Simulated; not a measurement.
# In_C in C (Fd-3m), charge 0, part 2 of 2

One charge state (0) of a substitutional impurity in C (Fd-3m), run in a cell of 128 host atoms with 1 C taken out and 1 In put in.

Plane-wave PAW DFT, PBEsol; relaxation and single points of a defect supercell.

So far: Starting point; Geometry, PBEsol.

### Step 3. Single point

Level of this step: plane-wave PAW DFT, PBEsol; single point of a neutral defect supercell on the structure relaxed with PBEsol; PAW set soft_1.

The relaxed structure is kept and the sampling changed to a 2×2×2 shifted mesh. This run also reports how far each state near the gap is spread, and the spin density at the nuclei.

The sampling is now a 2×2×2 shifted mesh.

Contents of q0_M1.point/input.yaml:

```yaml
crystal:
  checkpoint: "../q0_M1.relax.run"
  host: checkpoint
basis:
  ecutwfc: 420
  xc_grid: 2
hamiltonian:
  xc: pbesol
  pseudopotentials: { kind: paw, paw: { folder: soft_1 }, xc_functional: pbe }
kpoints:
  mp_grid: { grid: [2, 2, 2], shift: [0.5, 0.5, 0.5] }
magnetization:
  spin_polarized: true
  initial_magnetization: 1
  spin_locking: { lock_magnetization: hard }
scf:
  occupations: { method: fermi_dirac, width: 0.01 }
  max_iter: 80
output:
  forces: true
  eigenvalues: true
  charged_corrections:
    epsilon: 5.87
    static_epsilon: 5.87
    defect_position: [0.5, 0.5, 0.5]
  eigenstates: { localisation: true }
  populations: true
  efg: {}
checkpoint:
  read: "../q0_M1.relax.run"
  write: "../q0_M1.point.run"
  compress: false
  write_wavefunctions: false
  write_every: 100000
```

Launch:

```
dft run input.yaml --threads 4 --pin off --max-ram 7536MiB --backend cpu --events-out ev --progress --plain --runs-dir out
```

Numbers of over 12 decimals in the logs are rounded to 6 here.

Output:

```text
[...]
crystal.checkpoint: the structure is that of <dir>, a `relax` run, at its step 11: its result, under pbesol at a charge of 0 e; 128 atoms read, 0 with a starting moment; crystal.structure_sha256 for this input is
In: output.efg is read without spin–orbit coupling, which moves field gradients at and beside such atoms by some per cent and up to a factor of two; PAW files take it under magnetization.noncollinear and magnetization.spin_orbit
[...]
Crystal: 128 atoms, lattice volume = 718.100 Å³
Basis set: ecut = 420 eV, 14163 PW (Γ), exchange–correlation on 144×144×144 points (8 copies of the dense FFT grid, shifted against one another)
Bands: 389, of which v1, the nominal top of the filled ones, is band 261 counted from 1 (260 counted from 0)
Symmetry: 1 space group operations
[...]
k-points: 4 of 8 (time reversal used)
[...]
Stability of the state it starts from, as read at its close in the collinear treatment: not read negative (Ritz values of 1 − χ₀K, real part plus size of imaginary part, from 0.63 to 1.3, by its mixing steps under no symmetry); [...]
Starting moments: Σ|m| = 1 μB on 128 of 128 sites; this step starts from the density that it was given
[...]
iter 1 solved again at ethr=3.72e-5 eV; its pass at ethr=3.10e-3 eV (dr2=1.94e-1 eV) is discarded
[...]
SCF iter  10: F=-36837.315242 eV  HF=-36837.315242 eV  |F-HF|=5.09e-11  |Δ(HF+E_count)|=  1.96e-10  Δρ=7.58e-8 (↑6.97e-8 ↓7.58e-8)  dr2=1.04e-10  dr2_m=1.39e-11  M=1.000 μB ∫|m|=1.062 μB  ethr=1.00e-12  ⟨swp⟩=3.0  Hψ=5115  notcnv=0
SCF 1 converged in 10 iterations: F = -36837.315242 eV  dr2 = 1.04e-10
[...]
SCF converged after 10 iterations
[...]
Magnetization: 1.0000 μB (261.0000 up, 260.0000 down)
Absolute magnetization: 1.0642 μB (∫|ρ↑−ρ↓|, with the PAW one-centre terms)
[...]
Per-site moments (μB) at R_I (Å): [(-3.8116762720802324e-6, 0.634183), (0.000581018, 0.633850), (-5.075933836304754e-5, 0.633642), [... 125 left out ...]
Free energy (F): -36837.315242 eV
[...]
Internal energy: -36837.314724 eV  (E = F + TS)
E sigma→0 (E₀):  -36837.314983 eV
Entropy (-TS):   -0.000518 eV (-0.004 meV/atom)
Fermi energy:    14.743892 (↑ 16.403098, ↓ 14.743892) eV
[...]
--- Forces (eV/Å), atoms counted from 1 ---
  atom   1  C      0.03447791     0.03364092     0.03388250
  atom   2  C     -0.02928405    -0.03761388    -0.03774888
  [... 50 atoms left out ...]
  atom  53  C      0.09894211    -0.04913856    -0.05278262
  atom  54  C     -0.15631180     0.31758072     0.33648563
  atom  55  C      0.17278022    -0.14418222    -0.06884098
  [... 5 atoms left out ...]
  atom  61  C      0.18027270    -0.07392265    -0.15802062
  [... 16 atoms left out ...]
  atom  78  C     -0.42504087     0.14820653     0.13238042
  [... 5 atoms left out ...]
  atom  84  C     -0.43253781     0.10496839     0.16416566
  atom  85  In     0.40407155    -0.17086690    -0.19095953
  atom  86  C     -0.10307869    -0.07876640    -0.07246809
  [... 22 atoms left out ...]
  atom 109  C      0.09128671    -0.02767024    -0.09532293
  [... 5 atoms left out ...]
  atom 115  C      0.10419465    -0.07561667    -0.04364565
  [... 13 atoms left out ...]
  max |Σ_I F_I| component: 7.29e-6 eV/Å
--- PAW observables at the nuclei: V_zz in 10²¹ V/m², potentials from the cell's mean, atoms counted from 1 ---
  [... 104 lines on atoms farther from the defect left out ...]
  atom  53  C  V_zz =    -0.649821   η = 0.0531   by run symmetry: allowed
            electrostatic potential = -419.586873 V   contact ρ = 859.956536 e/Å³   contact ρ_s (e/Å³): all electrons -0.042414, valence -0.038815
  atom  54  C  V_zz =    -2.220849   η = 0.1143   by run symmetry: allowed
[...]
atom  55  C  V_zz =    -0.373155   η = 0.3748   by run symmetry: allowed
[...]
atom  61  C  V_zz =    -0.368464   η = 0.3895   by run symmetry: allowed
[...]
atom  78  C  V_zz =    -3.165493   η = 0.1121   by run symmetry: allowed
[...]
atom  84  C  V_zz =    -3.180958   η = 0.1098   by run symmetry: allowed
[...]
atom  85  In V_zz =   +21.731362   η = 0.7717   by run symmetry: allowed
[...]
atom  86  C  V_zz =    -4.497017   η = 0.0141   by run symmetry: allowed
[...]
atom 109  C  V_zz =    -0.459771   η = 0.1027   by run symmetry: allowed
[...]
atom 115  C  V_zz =    -0.465871   η = 0.0952   by run symmetry: allowed
[...]
--- Band table (eV; the first three rows and the last of 8) ---
[...]
[... further k-points left out ...]
--- Löwdin populations: 128 sites ---
  site symbol       q [e]    m [muB]
     0      C      3.9872    -0.0001
     1      C      3.9873     0.0010
  [... 50 atoms left out ...]
    52      C      3.9794    -0.0018
    53      C      4.2034     0.2567
    54      C      3.9815     0.0035
  [... 5 atoms left out ...]
    60      C      3.9816     0.0036
  [... 16 atoms left out ...]
    77      C      4.2501     0.1498
  [... 5 atoms left out ...]
    83      C      4.2510     0.1477
    84     In     11.9862     0.0801
    85      C      4.3109     0.0075
  [... 22 atoms left out ...]
   108      C      3.9808     0.0074
  [... 5 atoms left out ...]
   114      C      3.9807     0.0074
  [... 13 atoms left out ...]
  spilling = 0.003347 (of n_electrons = 521.000000)
```

Run time: 4.8 min. Hardware: 4 threads of Arm Neoverse V1, shared host; peak memory 5.6 GiB.

Under PBEsol at a 2×2×2 shifted mesh the largest force component on this structure is 0.43 eV/Å, so it isn't at rest in these settings.

States next to the filling edge at the first k-point, on the run's own zero (eigenstates.tsv). The participation number counts the atoms that a state is spread over, of 128; bands count from 0.

```csv
spin,band,energy (eV),occupation,participation,largest share on,share
down,253,12.512,1.00,112.3,C40,0.01
down,254,12.519,1.00,112.5,C100,0.01
down,255,12.919,1.00,111.8,C86,0.02
down,256,13.374,1.00,107.6,C84,0.02
down,257,13.382,1.00,108.0,C54,0.03
down,258,14.566,1.00,8.7,C86,0.30
down,259,14.795,0.01,11.0,C84,0.19
down,260,14.956,0.00,10.8,C54,0.26
down,261,18.289,0.00,110.0,C53,0.02
down,262,18.307,0.00,112.1,C76,0.02
down,263,18.357,0.00,116.8,C43,0.02
up,255,12.911,1.00,110.8,C86,0.02
up,256,13.344,1.00,100.8,C54,0.04
up,257,13.348,1.00,102.8,C78,0.03
up,258,14.490,1.00,9.1,C86,0.29
up,259,14.596,1.00,11.9,C84,0.19
up,260,14.655,1.00,14.6,C54,0.20
up,261,18.280,0.00,109.8,C53,0.02
up,262,18.299,0.00,112.0,C76,0.02
up,263,18.346,0.00,116.9,C128,0.02
up,264,18.393,0.00,116.7,C118,0.01
up,265,18.401,0.00,116.1,C71,0.01
```

Valence electrons by atom (Löwdin), nearest atoms first, with the excess over far atoms of the same element, which can also hold differences between inequivalent host sites (the log counts sites from 0):

```csv
atom,distance from the centre (Å),electrons,excess
In85,0.02,11.986,-
C78,1.89,4.250,0.263
C86,1.90,4.311,0.324
C84,1.90,4.251,0.264
C54,1.90,4.203,0.216
C55,2.56,3.981,-0.006
C61,2.56,3.982,-0.006
C109,2.57,3.981,-0.007
```

The largest moments in the atoms' spheres: C54 0.12, C78 0.07, C84 0.07, In85 0.04, C30 0.02, C24 0.02 μB.

Isotropic hyperfine couplings from the contact spin densities (Fermi contact term with core polarisation, no dipolar part), the largest:

```csv
atom,isotope,distance from the centre (Å),contact spin density (e/Å³),A (MHz)
In85,115In,0.02,-1.17,-170.9
C54,13C,1.90,0.0907,15.1
C30,13C,3.91,0.0639,10.7
C24,13C,3.91,0.0638,10.6
C22,13C,3.92,0.0633,10.5
C53,13C,2.58,-0.0424,-7.1
C78,13C,1.89,0.0424,7.1
C55,13C,2.56,-0.0418,-7.0
C61,13C,2.56,-0.0417,-6.9
C84,13C,1.90,0.0415,6.9
```

From the caveats of place-levels on the PBEsol run of this state at a 2×2×2 shifted mesh, each cut to its opening words:

- charge 0 (1 μB): its alignment with the host at atomic sites is doubtful: the mean over the far sites moves by +0.0535 eV from their farther parts to their nearer, more than [...]

### Step 4. Summary of results

| Property | Result |
| --- | --- |
| charge | 0 |
| total moment | 1.00 μB, locked in the input |
| energy gained in the first finished relaxation of this state as set up | 29.74 eV, from the randomly displaced start |
| largest displacement from the ideal sites | 0.36 Å |
| neighbours of In85 | C 1.88, C 1.89, C 1.89, C 1.92, C 2.55, C 2.55, C 2.57, C 2.57, C 2.57, C 2.58, C 2.58, C 2.59, C 2.59, C 2.59 Å |
| move of In85 off its site | 0.02 Å |
| states at the filling edge | highest filled above lowest empty |

At charge 0 the cell relaxes by 29.74 eV from its start (a figure that depends in part on that start) in its first finished relaxation; after the last one (PBEsol) atoms stand up to 0.36 Å from the ideal sites. place-levels (PBEsol) holds charge 0 at 1 μB, and puts (+1/0) at 0.36 eV and (0/−1) at 1.40 eV above the valence top, with a gap of 4.02 eV. The energy fell by 29.738 eV from the randomly displaced start; against the sites as typed, C54 ends farthest off, by 0.36 Å, once the mean shift is taken out. Under PBEsol at a 2×2×2 shifted mesh, the highest filled level lies above the lowest empty one, over k-points or spin channels, under a smearing of 0.01 eV. What this leaves open: PBEsol makes the gap too small and tends to spread out bound carriers; spin–orbit coupling, which can matter with heavy atoms, is left out; force components of up to 0.43 eV/Å remain in a run at the final settings.

[Logs are printed without paths, hosts, clocks, repeated set-up lines and the standing remarks that a program may print on its own settings, such as how far it seeks lower states.]

[Hosts, paths, dates, database ids (printed as entryN), source tags and the programs' standing remarks are cut or masked in the printed files.]

[A defect's name tells the site on which it was built; relaxed atoms can leave that site.]

[For some hosts the program warned that the k-mesh of the response run may be too coarse for force constants and the static dielectric constant; such warnings are not shown here.]
